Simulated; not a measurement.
**NMR shift of metallic Si2Mo from a Zeeman field**

Aim: the contact shift that conduction electrons give to the nuclei of Si2Mo, and how far it is converged.

Calculated with an electronic-structure code; DFT, PBE, plane-wave PAW, default files (PAW set soft_2), collinear spin, scalar-relativistic.

The database entry behind the starting cell is an old determination (1927), so it need not match the best structure at ambient conditions.

### Step 1. The structure

The structure is tetragonal, space group I4/mmm (No. 139). Conventional cell: a = 3.200 Å, b = 3.200 Å, c = 7.861 Å, α = 90.00°, β = 90.00°, γ = 90.00°. Mo has 10 Si at 2.62 Å nearest. Nearest to Si lie 5 Si at 2.61 to 2.63 Å and 5 Mo at 2.62 Å. Farther neighbours are not listed.

The cell is an entry of the Crystallography Open Database; it need not be the form that is stable at ambient conditions.

### Step 2. The crystal in a Zeeman field

A field acting on the spins alone polarises the electrons at the Fermi level, and through exchange the cores. The spin density that this leaves at a nucleus gives the contact field (2μ₀/3) μB ρ_s, and its ratio to B is the isotropic contact shift K; the spin-dipolar anisotropy is not included. The field, 400 T, is far above laboratory fields so that the moment stands clear of numerical noise; it splits the spins by 46 meV, against a smearing of 100 meV. The net moment comes from states near the Fermi level, so the mesh must be dense.

Contents of input.yaml:

```yaml
crystal:
  lattice:
    - [-1.6, 1.6, 3.9305]
    - [1.6, -1.6, 3.9305]
    - [1.6, 1.6, -3.9305]
  atoms:
    - { symbol: Mo, position: [0.0, 0.0, 0.0] }
    - { symbol: Si, position: [0.667, 0.667, 0.0] }
    - { symbol: Si, position: [0.333, 0.333, 0.0] }
kpoints:
  mp_grid: { grid: [19, 19, 19] }
scf:
  lower_state_search: "off"
  occupations: { method: fermi_dirac, width: 0.1 }
  convergence: { dr2_threshold: 1.0e-10 }
hamiltonian:
  xc: pbe
output:
  efg: { contact_densities: true, quadrupole_moments_barn: { Mo: -0.022 } }
  forces: false
  dos: { de: 0.02 }
  write_density: true
  write_potential: true
  elf: true
  volumetric_format: npy
magnetization:
  spin_polarized: true
  magnetic_field: 400
```

Run with:

```sh
$ dft run input.yaml --threads 4 --pin off --max-ram 8192MiB --backend cpu --events-out ev --progress --plain --runs-dir out
```

Numbers of over 12 decimals in the logs are rounded to 6 here.

Output:

```text
[a pick of lines, long numbers rounded; other set-up, energy and force rows are left out]
Functional definition: PBE
Basis set: ecut = 420 eV, 769 PW (Γ)
Symmetry: 16 space group operations
k-points: 550 of 6859
SCF iter   1: F=—  HF=-6230.350432 eV  |F-HF|=—  |Δ(HF+E_count)|=         —  Δρ=4.68e-2 (↑4.65e-2 ↓4.68e-2)  dr2=5.42e0  dr2_m=2.76e-5  M=0.016 μB ∫|m|=0.016 μB  β_m=1.00  ethr=3.10e-3  ⟨swp⟩=5.1  Hψ=103037  notcnv=0
preconditioner: auto → Kerker (q_TF=auto, 2.467 Å⁻¹)  [metal: Δε(μ)=0.005 eV  Ē_g=9.132 eV  σ=0.100 eV  W_gap=0.01  n_scr=10 (ndim 8)  ℏωp=21.9 eV  f_vac=0.000  D(μ)=0.69/eV (n_scr^D=2)]
SCF iter   2: F=—  HF=-6229.436383 eV  |F-HF|=—  |Δ(HF+E_count)|=   9.14e-1  Δρ=2.65e-2 (↑2.65e-2 ↓2.64e-2)  dr2=1.43e0  dr2_m=2.52e-6  M=0.010 μB ∫|m|=0.010 μB  β_m=0.30  ethr=3.10e-3  ⟨swp⟩=2.8  Hψ=43661  notcnv=0  defer=153
SCF iter   3: F=—  HF=-6227.938051 eV  |F-HF|=—  |Δ(HF+E_count)|=    1.50e0  Δρ=2.56e-2 (↑2.41e-2 ↓2.56e-2)  dr2=6.77e-2  dr2_m=2.01e-1  M=1.270 μB ∫|m|=1.270 μB  ethr=3.10e-3  ⟨swp⟩=3.0  Hψ=37237  notcnv=0  defer=153
SCF iter   4: F=—  HF=-6229.010121 eV  |F-HF|=—  |Δ(HF+E_count)|=         —  Δρ=2.29e-2 (↑2.25e-2 ↓2.29e-2)  dr2=1.14e-1  dr2_m=1.54e-1  M=0.085 μB ∫|m|=0.167 μB  β_m=0.30  ethr=3.08e-4  ⟨swp⟩=2.1  Hψ=32707  notcnv=0  defer=251
SCF iter   5: F=—  HF=-6229.064043 eV  |F-HF|=—  |Δ(HF+E_count)|=   5.39e-2  Δρ=1.69e-2 (↑1.69e-2 ↓1.66e-2)  dr2=6.39e-2  dr2_m=8.31e-2  M=0.062 μB ∫|m|=0.133 μB  β_m=0.30  ethr=3.08e-4  ⟨swp⟩=1.0  Hψ=18112  notcnv=0  defer=251
SCF iter   6: F=—  HF=-6229.086871 eV  |F-HF|=—  |Δ(HF+E_count)|=   2.28e-2  Δρ=1.19e-2 (↑1.19e-2 ↓1.02e-2)  dr2=4.73e-3  dr2_m=4.41e-2  M=0.048 μB ∫|m|=0.107 μB  β_m=0.30  ethr=2.91e-4  ⟨swp⟩=2.8  Hψ=28575  notcnv=0  defer=250
SCF iter   7: F=—  HF=-6229.102081 eV  |F-HF|=—  |Δ(HF+E_count)|=   1.52e-2  Δρ=8.16e-3 (↑7.97e-3 ↓8.16e-3)  dr2=2.86e-4  dr2_m=2.39e-2  M=0.036 μB ∫|m|=0.086 μB  β_m=0.30  ethr=2.15e-5  ⟨swp⟩=2.5  Hψ=28607  notcnv=0  defer=249
SCF iter   8: F=—  HF=-6229.110892 eV  |F-HF|=—  |Δ(HF+E_count)|=   8.81e-3  Δρ=5.96e-3 (↑5.95e-3 ↓5.96e-3)  dr2=5.99e-5  dr2_m=1.30e-2  M=0.028 μB ∫|m|=0.070 μB  β_m=0.30  ethr=1.30e-6  ⟨swp⟩=2.1  Hψ=27389  notcnv=0  defer=249
SCF iter   9: F=—  HF=-6229.121605 eV  |F-HF|=—  |Δ(HF+E_count)|=         —  Δρ=2.58e-4 (↑2.58e-4 ↓2.40e-4)  dr2=3.64e-5  dr2_m=6.79e-6  M=0.007 μB ∫|m|=0.007 μB  β_m=0.30  ethr=2.72e-7  ⟨swp⟩=6.8  Hψ=87133  notcnv=0
SCF iter  10: F=—  HF=-6229.121604 eV  |F-HF|=—  |Δ(HF+E_count)|=   8.08e-7  Δρ=1.88e-4 (↑1.88e-4 ↓1.80e-4)  dr2=1.93e-5  dr2_m=3.77e-6  M=0.007 μB ∫|m|=0.007 μB  β_m=0.65  ethr=1.65e-7  ⟨swp⟩=1.0  Hψ=27500  notcnv=0
SCF iter  11: F=—  HF=-6229.121605 eV  |F-HF|=—  |Δ(HF+E_count)|=   1.23e-6  Δρ=1.75e-5 (↑1.75e-5 ↓1.60e-5)  dr2=2.80e-7  dr2_m=3.51e-8  M=0.007 μB ∫|m|=0.007 μB  β_m=0.70  ethr=8.76e-8  ⟨swp⟩=2.3  Hψ=29642  notcnv=0
SCF iter  12: F=—  HF=-6229.121604 eV  |F-HF|=—  |Δ(HF+E_count)|=   5.26e-7  Δρ=9.13e-6 (↑6.64e-6 ↓9.13e-6)  dr2=5.16e-8  dr2_m=8.64e-9  M=0.007 μB ∫|m|=0.007 μB  β_m=0.85  ethr=1.27e-9  ⟨swp⟩=2.3  Hψ=25997  notcnv=0
SCF iter  13: F=—  HF=-6229.121604 eV  |F-HF|=—  |Δ(HF+E_count)|=   1.39e-8  Δρ=1.50e-6 (↑1.50e-6 ↓8.94e-7)  dr2=2.54e-9  dr2_m=1.15e-10  M=0.007 μB ∫|m|=0.007 μB  β_m=0.93  ethr=2.34e-10  ⟨swp⟩=2.0  Hψ=27968  notcnv=0
SCF iter  14: F=-6229.121604 eV  HF=-6229.121604 eV  |F-HF|=1.18e-11  |Δ(HF+E_count)|=  1.67e-10  Δρ=2.76e-7 (↑2.30e-7 ↓2.76e-7)  dr2=5.75e-11  dr2_m=8.18e-12  M=0.007 μB ∫|m|=0.007 μB  β_m=0.96  ethr=1.00e-12  ⟨swp⟩=2.0  Hψ=56791  notcnv=0
SCF iter  15: F=-6229.121604 eV  HF=-6229.121604 eV  |F-HF|=1.82e-12  |Δ(HF+E_count)|=  3.64e-12  Δρ=4.29e-8 (↑3.78e-8 ↓4.29e-8)  dr2=1.69e-12  dr2_m=1.81e-13  M=0.007 μB ∫|m|=0.007 μB  β_m=0.98  ethr=1.00e-12  ⟨swp⟩=1.0  Hψ=41854  notcnv=0
SCF iter  16: F=-6229.121604 eV  HF=-6229.121604 eV  |F-HF|=9.09e-13  |Δ(HF+E_count)|=  2.73e-12  Δρ=6.71e-9 (↑6.71e-9 ↓4.81e-9)  dr2=7.14e-14  dr2_m=1.60e-15  M=0.007 μB ∫|m|=0.007 μB  ethr=1.00e-12  ⟨swp⟩=1.0  Hψ=41607  notcnv=0
SCF converged after 16 iterations
Magnetization: 0.0073 μB (11.0037 up, 10.9963 down)
Absolute magnetization: 0.0074 μB (∫|ρ↑−ρ↓|, with the PAW one-centre terms)
Per-site moments (μB) at R_I (Å): [(0.00442598, 1.079096), (0.000584663, 1.077473), (0.000584663, 1.077473)]
Free energy (F): -6229.121604 eV
Fermi energy:    15.972831 eV
--- PAW observables at the nuclei: V_zz in 10²¹ V/m², potentials from the cell's mean, atoms counted from 1 ---
  atom   1  Mo V_zz =    -5.819982   η = 0.0000   by run symmetry: allowed   C_q = +3.0960 MHz
            electrostatic potential = -6357.910537 V   contact ρ = 595248.359188 e/Å³   contact ρ_s (e/Å³): all electrons -0.013739, valence -0.007411
  atom   2  Si V_zz =    -1.168395   η = 0.0000   by run symmetry: allowed
            electrostatic potential = -1368.160600 V   contact ρ = 12810.612189 e/Å³   contact ρ_s (e/Å³): all electrons +0.001059, valence +0.001117
  atom   3  Si V_zz =    -1.168395   η = 0.0000   by run symmetry: allowed
            electrostatic potential = -1368.160600 V   contact ρ = 12810.612189 e/Å³   contact ρ_s (e/Å³): all electrons +0.001059, valence +0.001117
--- Band table (eV; the first three rows and the last of 1100) ---
  k-point 0 ↑: bands = ["-44.7764", "-18.9389", "-18.8380", "-18.8380", "2.5017", "9.6222", "12.4941", "12.9424", "13.3022", "13.3022", "16.3692", "19.0384", "19.0729", "19.5974", "19.5974", "20.0196", "20.9826"]
  k-point 1 ↑: bands = ["-44.7754", "-18.9375", "-18.8450", "-18.8439", "2.5876", "9.6998", "12.1488", "12.9672", "13.0753", "13.6738", "16.0451", "18.7484", "19.2481", "19.4299", "19.6360", "20.2587", "21.1605"]
  k-point 2 ↑: bands = ["-44.7725", "-18.9336", "-18.8645", "-18.8609", "2.8419", "9.9187", "11.6459", "12.5184", "13.0437", "14.2028", "15.2472", "18.3177", "19.3257", "19.5243", "19.7279", "20.5093", "21.8214"]
  k-point 549 ↓: bands = ["-44.7258", "-18.9131", "-18.7963", "-18.7886", "4.3995", "6.0569", "12.4583", "13.6173", "15.3506", "15.3595", "15.4340", "15.5122", "16.6727", "20.7081", "21.2895", "21.9662", "23.7950"]
```

Wall time 49 s (4 threads of Intel Xeon at 2.50GHz (Skylake/Cascade Lake), shared host); peak memory 0.89 GiB.

The moment is 0.00730 μB a cell, a spin susceptibility of 3.40 × 10⁻⁶ emu per mole of atoms. With 7.769 T for 1 e/Å³:

```tsv
site	nucleus	contact shift (ppm)	from valence states	rest (mostly cores)
Mo	95Mo	-267	-144	-123
Si	29Si	21	22	-1.1
```

The split depends on the files: semicore shells that they treat as valence count in the first part.

### Step 3. Is the response linear?

The shift is a ratio that holds only while the moment grows in step with the field, so the field is doubled.

input.yaml: that of step 2 with these lines changed.

```diff
@@ -20,9 +20,4 @@
   forces: false
-  dos: { de: 0.02 }
-  write_density: true
-  write_potential: true
-  elf: true
-  volumetric_format: npy
 magnetization:
   spin_polarized: true
-  magnetic_field: 400
+  magnetic_field: 800
```

Output:

```text
[a pick of lines, long numbers rounded; other set-up, energy and force rows are left out]
[...]
Basis set: ecut = 420 eV, 769 PW (Γ), FFT grids on a1+a3, a2+a3, a3
[... 1 set-up line as in the run before ...]
k-points: 550 of 6859
[...]
SCF converged after 16 iterations
Magnetization: 0.0147 μB (11.0073 up, 10.9927 down)
Absolute magnetization: 0.0148 μB (∫|ρ↑−ρ↓|, with the PAW one-centre terms)
Per-site moments (μB) at R_I (Å): [(0.00890239, 1.079096), (0.00117312, 1.077473), (0.00117312, 1.077473)]
Free energy (F): -6229.121875 eV
Fermi energy:    15.972641 eV
[...]
atom   1  Mo V_zz =    -5.820409   η = 0.0000   by run symmetry: allowed   C_q = +3.0962 MHz
[...]
atom   2  Si V_zz =    -1.168621   η = 0.0000   by run symmetry: allowed
[...]
atom   3  Si V_zz =    -1.168621   η = 0.0000   by run symmetry: allowed
[...]
```

It took 37 s on 4 threads; peak memory 0.85 GiB.

The moment goes from 0.00730 to 0.0147 μB, a factor of 2.01, and the shift of Mo from -267 to -268 ppm. The response is linear on all sites, to 3 % of the larger of shift and valence part or 3 ppm; the largest move is -1 ppm, on Mo.

### Step 4. How settled the numbers are

Each row names what differs in the settings from the first run, the PAW files staying the same unless named (PBE, default files (PAW set soft_2), mesh 19×19×19, fermi dirac smearing of 0.1 eV, cutoff 420 eV, 400 T). Shifts in ppm; times on 4 threads of Intel Xeon at 2.50GHz (Skylake/Cascade Lake), shared host.

```tsv
run	time	χ_s (10⁻⁶ emu/mol)	Mo	Si
first run	49 s	3.40	-267	21
volume × 1.040	42 s	3.84	-295	66
gaussian 0.1 eV	40 s	2.54	-204	-17
100 T	36 s	3.39	-266	20
```

### Step 5. Outcome

| Quantity | Value |
| --- | --- |
| 95Mo contact shift | -267 ppm |
| 29Si contact shift | 21 ppm |
| spin susceptibility | 3.40 × 10⁻⁶ emu per mole of atoms |

**Reading.** The spin part of the Knight shift is -267 ppm on Mo and 21 ppm on Si in the first run. For its size, with shifts under 60 ppm counted as 60, Si moves most with the settings. Another form of smearing at the same width (gaussian) changes the shift of Si by -38 ppm; it is narrower in effect than Fermi-Dirac smearing, so mesh noise enters. No row of the table has a finer mesh on this cell, so the value may still hold a sampling error. Over the rows of this table on the first cell the shift spans -267 to -204 ppm on Mo and -17 to 21 ppm on Si. On Si the runs differ even in sign. 1 further run of this session (failed, refused or on trial settings) is not shown. The orbital shift is left out; on d- and f-block metals such as Mo it can be large.

[Logs are printed without paths, hosts, clocks, repeated set-up lines and the standing remarks that a program may print on its own settings, such as how far it seeks lower states.]

[Hosts, paths, dates, database ids (printed as entryN), source tags and the programs' standing remarks are cut or masked in the printed files.]
